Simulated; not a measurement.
# Charge state 0 of Si_Zr in ZrO2 (P2_1/c), part 2 of 2

One charge state (0) of a substitutional impurity in ZrO2 (P2_1/c), run in a cell of 96 host atoms with 1 Zr taken out and 1 Si put in.

Plane-wave PAW DFT, r2SCAN; relaxation and single points of a defect supercell.

So far: Starting point; Relaxing the atoms, r2SCAN.

## Step 3: Single point

Level of this step: plane-wave PAW DFT, r2SCAN; single point of a neutral defect supercell on the structure relaxed with r2SCAN; PAW set soft_1.

Defect states can disperse in a cell of this size, so the energy is taken again at a 2×2×2 shifted mesh, on the relaxed structure. This run also reports how far each state near the gap is spread.

The sampling is now a 2×2×2 shifted mesh.

Input file q0.point/input.yaml:

```yaml
crystal:
  checkpoint: "../q0.relax.run"
  host: checkpoint
basis:
  ecutwfc: 500
  xc_grid: 2
hamiltonian:
  xc: r2scan
  pseudopotentials: { kind: paw, paw: { folder: soft_1 } }
kpoints:
  mp_grid: { grid: [2, 2, 2], shift: [0.5, 0.5, 0.5] }
scf:
  occupations: { method: fermi_dirac, width: 0.01 }
  max_iter: 100
output:
  forces: true
  eigenvalues: true
  charged_corrections:
    epsilon: [[5.41, 0.0, 0.17], [0.0, 5.46, 0.0], [0.17, 0.0, 5.06]]
    static_epsilon: [[24.57, 0.0, 1.56], [0.0, 22.75, 0.0], [1.56, 0.0, 17.9]]
    defect_position: [0.638072, 0.521056, 0.60488]
  eigenstates: { localisation: true }
  populations: true
  band_densities: [{ bands: [v1, v1] }, { bands: [c1, c1] }]
  write_density: true
  write_potential: true
  volumetric_format: npy
  elf: true
checkpoint:
  read: "../q0.relax.run"
  write: "../q0.point.run"
  compress: false
  write_wavefunctions: false
  write_every: 100000
```

Launch:

```
dft run input.yaml --threads 8 --pin off --max-ram 15073MiB --backend cpu --events-out ev --progress --plain --runs-dir out
```

Numbers of over 12 decimals in the logs are rounded to 6 here.

Output:

```text
[...]
crystal.checkpoint: the structure is that of <dir>, a `relax` run, at its step 10: its result, under r2scan at a charge of 0 e; 96 atoms read, 0 with a starting moment; crystal.structure_sha256 for this input is
[...]
Crystal: 96 atoms, lattice volume = 1132.759 Å³
Basis set: ecut = 500 eV, 28759 PW (Γ), exchange–correlation on 160×160×160 points (8 copies of the dense FFT grid, shifted against one another)
Bands: 476, of which v1, the nominal top of the filled ones, is band 380 counted from 1 (379 counted from 0)
Symmetry: 1 space group operations
[...]
k-points: 4 of 8 (time reversal used)
[...]
SCF iter   4: F=-167263.683026 eV  HF=-167263.683026 eV  |F-HF|=8.44e-9  |Δ(HF+E_count)|=   2.00e-8  Δρ=1.71e-6  dr2=2.12e-8  dr2_τ=2.51e-9  ethr=1.32e-11  ⟨swp⟩=10.2  Hψ=12132  notcnv=0
SCF 1 converged in 4 iterations: F = -167263.683026 eV  dr2 = 2.12e-8
[...]
SCF converged after 4 iterations
Free energy (F): -167263.683026 eV
[...]
Internal energy: -167263.683026 eV  (E = F + TS)
E sigma→0 (E₀):  -167263.683026 eV
Fermi energy:    11.972437 eV
[...]
--- Forces (eV/Å), atoms counted from 1 ---
  atom   1  Zr    -0.00317219     0.00452279    -0.00609528
  atom   2  Zr    -0.00376479     0.00205486     0.00374456
  [... 21 atoms left out ...]
  atom  24  O      0.00424148     0.00065961     0.00226520
  [... 33 atoms left out ...]
  atom  58  O      0.00044565     0.00321655     0.00027180
  [... 3 atoms left out ...]
  atom  62  Zr     0.00159091     0.00017381    -0.00250402
  [... 5 atoms left out ...]
  atom  68  O      0.00048028     0.00068352    -0.00257969
  [... 6 atoms left out ...]
  atom  75  Zr     0.00201697    -0.00288235    -0.00435161
  [... 1 atom left out ...]
  atom  77  O     -0.00382167    -0.00078419     0.00166161
  [... 10 atoms left out ...]
  atom  88  Si    -0.00169322     0.00126109    -0.00007797
  [... 1 atom left out ...]
  atom  90  O      0.00593353    -0.00694062    -0.00096103
  atom  91  O     -0.00252468    -0.00463593     0.00285581
  [... 1 atom left out ...]
  atom  93  O      0.00375923    -0.00282697    -0.00122698
  [... 3 atoms left out ...]
  max |Σ_I F_I| component: 2.78e-3 eV/Å
--- Band table (eV) ---
[...]
[... further k-points left out ...]
--- Löwdin populations: 96 sites ---
  site symbol       q [e]
     0     Zr     10.4440
     1     Zr     10.4490
  [... 21 atoms left out ...]
    23      O      6.7417
  [... 33 atoms left out ...]
    57      O      6.7073
  [... 3 atoms left out ...]
    61     Zr     10.4349
  [... 5 atoms left out ...]
    67      O      6.7900
  [... 6 atoms left out ...]
    74     Zr     10.4290
  [... 1 atom left out ...]
    76      O      6.7151
  [... 10 atoms left out ...]
    87     Si      2.3869
  [... 1 atom left out ...]
    89      O      6.7826
    90      O      6.7787
  [... 1 atom left out ...]
    92      O      6.6814
  [... 3 atoms left out ...]
  spilling = 0.004350 (of n_electrons = 760.000000)
--- Band densities, each state counted as filled ---
  window                                       electrons  max residual (eV)  cut levels
  bands: [v1, v1]                               2.000000             3.2e-9           0
  bands: [c1, c1]                               2.000000             9.5e-5           0
```

Wall time 2.2 min (8 threads of Arm Neoverse V2, shared host); peak memory 10 GiB.

The column dr2 measures how far the density is from self-consistency, as an energy; F and HF (Harris–Foulkes) agree once it is small.

Under r2SCAN at a 2×2×2 shifted mesh the largest force component on this structure is 0.01 eV/Å.

States next to the filling edge at the first k-point, on the run's own zero (eigenstates.tsv). The participation number counts the atoms that a state is spread over, of 96; bands count from 0.

```
spin  band  energy (eV)  occupation  participation  largest share on  share
both   374        9.460        2.00           38.4               O95   0.08
both   375        9.492        2.00           51.2               O91   0.05
both   376        9.528        2.00           42.4               O18   0.05
both   377        9.688        2.00           25.4               O24   0.09
both   378        9.735        2.00           29.0               O93   0.08
both   379        9.832        2.00           11.9               O93   0.22
both   380       14.133        0.00           59.3              Zr74   0.03
both   381       14.211        0.00           51.9              Zr62   0.05
both   382       14.289        0.00           58.5               Zr3   0.03
both   383       14.401        0.00           46.0              Zr14   0.06
both   384       14.444        0.00           45.9              Zr38   0.07
```

Under r2SCAN at the first k-point of a 2×2×2 shifted mesh, the highest filled state is spread over 12 of 96 atoms, and the lowest empty one, 4.30 eV above it, is spread over 59 of 96 atoms.

Löwdin populations of the atoms near the centre, and their excess over far atoms of the same element, which can also hold differences between inequivalent host sites (the log counts sites from 0):

```
atom  distance from the centre (Å)  electrons  excess
Si88                          0.26      2.387       -
 O68                          1.60      6.790   0.062
 O91                          1.75      6.779   0.051
 O90                          1.82      6.783   0.055
 O24                          1.94      6.742   0.014
 O77                          2.00      6.715  -0.013
 O58                          2.46      6.707  -0.020
 O93                          2.74      6.681  -0.046
```

Smooth density of the highest filled band in the ab plane at fractional z = 0.605, through the centre, with atoms of Zr and O and Si within 0.45 Å of it.

Values in units of 1e-2 Å⁻³, 13 rows by 16 columns, each cell a mean:
```
1.0 0.0 0.0 0.0 0.0 0.0 0.0 0.3 0.1 0.0 0.0 0.0 0.0 0.1 1.3 7.2
0.5 0.1 0.0 0.0 0.0 0.0 0.0 0.2 0.0 0.0 0.0 0.0 0.0 0.0 0.4 2.0
0.1 0.0 0.0 0.0 0.0 0.1 0.0 0.0 0.0 0.0 0.0 0.0 0.0 0.0 0.0 0.1
0.4 0.2 0.0 0.0 0.0 0.0 0.0 0.1 0.1 0.2 0.1 0.0 0.1 0.1 0.0 0.1
0.5 0.3 0.0 0.0 0.0 0.0 0.1 0.5 0.5 0.2 0.1 0.2 1.3 0.6 0.1 0.1
0.0 0.0 0.0 0.0 0.0 0.0 0.0 0.2 0.3 0.0 0.0 0.1 0.7 0.3 0.0 0.0
0.2 0.0 0.0 0.0 0.0 0.0 0.0 0.5 0.5 0.0 0.0 0.0 0.0 0.0 0.2 0.9
0.5 0.1 0.0 0.0 0.0 0.0 0.1 1.8 1.5 0.1 0.4 0.3 0.0 0.0 0.5 2.7
0.3 0.1 0.0 0.0 0.0 0.0 0.0 0.0 0.0 0.0 0.2 0.2 0.0 0.0 0.0 0.1
0.2 0.1 0.0 0.0 0.0 0.0 0.0 0.0 0.0 0.0 0.0 0.0 0.0 0.0 0.1 0.0
0.5 0.3 0.1 0.0 0.0 0.0 0.0 0.0 0.1 0.1 0.0 0.0 0.0 0.0 0.0 0.1
0.0 0.0 0.0 0.0 0.0 0.0 0.0 0.0 0.0 0.0 0.0 0.0 0.0 0.0 0.0 0.0
0.1 0.0 0.0 0.0 0.0 0.0 0.0 0.0 0.0 0.0 0.0 0.0 0.0 0.0 0.1 0.3
```
Columns run along a (10.3 Å), rows up along b (10.5 Å). Atoms in or near the plane, at fractional coordinates: Zr at (0.36, 0.27), Zr at (0.14, 0.02), O at (0.48, 0.42), Zr at (0.37, 0.77), Zr at (0.14, 0.52), O at (0.47, 0.91), Zr at (0.85, 0.28), Zr at (0.64, 0.02), O at (0.97, 0.41), Si at (0.61, 0.53), O at (0.97, 0.91).

Smooth density of the lowest empty band in the ab plane at fractional z = 0.605, through the centre, with atoms of Zr and O and Si within 0.45 Å of it.

Ten steps, logarithmic in the rise over the least value, from '0' (0.00 × 1e-2 Å⁻³) to '9' (1.67 × 1e-2 Å⁻³), each cell a mean:
```
43599765433102455797665432124
32588633444323533787323444345
21455412466533422455313566434
00233212577522200232114787312
20012235677776410001125777654
31023457887986410001235579975
31134556776754210011234457765
22356654446641000111013443333
02578752134420000122113432111
23589731112110000244422321001
47878765311000111245530110012
57877886431001221245530010013
44589765443114531345420122113
32588633454324642233212344333
22455412467531431111113677533
00233212478633100011113798432
30023345667776410023455688886
41023467887887520134567668986
31134556767754310245555576555
21356654357641111456542466312
02578752134420011577630244200
24589731112101244589631111001
57888764311002468877875310013
57877986421002579878986421013
```
Columns run along a (10.3 Å), rows up along b (10.5 Å). Atoms in or near the plane, at fractional coordinates: Zr at (0.36, 0.27), Zr at (0.14, 0.02), O at (0.48, 0.42), Zr at (0.37, 0.77), Zr at (0.14, 0.52), O at (0.47, 0.91), Zr at (0.85, 0.28), Zr at (0.64, 0.02), O at (0.97, 0.41), Si at (0.61, 0.53), O at (0.97, 0.91).

ELF in the ab plane at fractional z = 0.605, through the centre, with atoms of Zr and O and Si within 0.45 Å of it. It is the smooth field of the valence electrons, not physical close to the nuclei.

Ten even steps from '0' (0.01) to '9' (0.81), each cell a mean:
```
84699840001589964899720003799
97234200001799995233100004998
99300011101499997100011002799
86200011135447984100111243369
21000000499862320000002799622
12100000698982011000003999930
77620000378861366410012689624
99740012223213899720355332138
98511013542004899731589851037
53378622453002578634789972014
02886961121000133323666630000
23863881000135553232321100244
84689840000589998335520002699
98323200001699898425421003898
99400011100379997202210012699
86200001146436874000001476458
21000000599962210000004989732
22100001698982122100005989831
88630000278842687510002688525
99840012222115999620012221048
98521013542016897311024531048
53468522442002543577414541014
03887961121000015878831320000
23863971000034316846940000244
```
Columns run along a (10.3 Å), rows up along b (10.5 Å). Atoms in or near the plane, at fractional coordinates: Zr at (0.36, 0.27), Zr at (0.14, 0.02), O at (0.48, 0.42), Zr at (0.37, 0.77), Zr at (0.14, 0.52), O at (0.47, 0.91), Zr at (0.85, 0.28), Zr at (0.64, 0.02), O at (0.97, 0.41), Si at (0.61, 0.53), O at (0.97, 0.91).

From the caveats of place-levels on the r2SCAN run of this state at a 2×2×2 shifted mesh, each cut to its opening words:

- charge 0: the far atoms show a dipole or second moment of the defect's charge, for which the correction takes or leaves out 0.094 eV: further moments aren't read, and [...]
- charge 0: its displacements don't fall off away from the defect: farther atoms stand 0.046 Å off the host's places

## Step 4: Outcome

```
charge                                                                 : 0
total moment                                                           : none, the run has no spin polarisation
energy gained in the first finished relaxation of this state as set up : 4.63 eV, from the randomly displaced start
largest displacement from the ideal sites                              : 0.59 Å
neighbours of Si88                                                     : O 1.71, O 1.76, O 1.80, O 1.81, O 1.87, O 2.56 Å
move of Si88 off its site                                              : 0.26 Å
highest filled state at the first k-point                              : spread over 12 of 96 atoms
lowest empty state at the first k-point                                : 4.30 eV above it, spread over 59 of 96 atoms
```

In words: At charge 0 the cell relaxes by 4.63 eV from its start (a figure that depends in part on that start) in its first finished relaxation; after the last one (r2SCAN) atoms stand up to 0.59 Å from the ideal sites; at the first k-point the highest filled state is spread over 12 of 96 atoms and the lowest empty one lies 4.30 eV above it. place-levels (r2SCAN) holds charge 0 at 0 μB, and puts (+1/0) at 0.08 eV and (0/−1) at 3.95 eV above the valence top, with a gap of 4.16 eV. The energy fell by 4.627 eV from the randomly displaced start; against the sites as typed, O68 ends farthest off, by 0.59 Å, once the mean shift is taken out. Limits: r2SCAN makes the gap too small and tends to spread out bound carriers.

[Logs are printed without paths, hosts, clocks, repeated set-up lines and the standing remarks that a program may print on its own settings, such as how far it seeks lower states.]

[Hosts, paths, dates, database ids (printed as entryN), source tags and the programs' standing remarks are cut or masked in the printed files.]

[A defect's name tells the site on which it was built; relaxed atoms can leave that site.]

[For some hosts the program warned that the k-mesh of the response run may be too coarse for force constants and the static dielectric constant; such warnings are not shown here.]
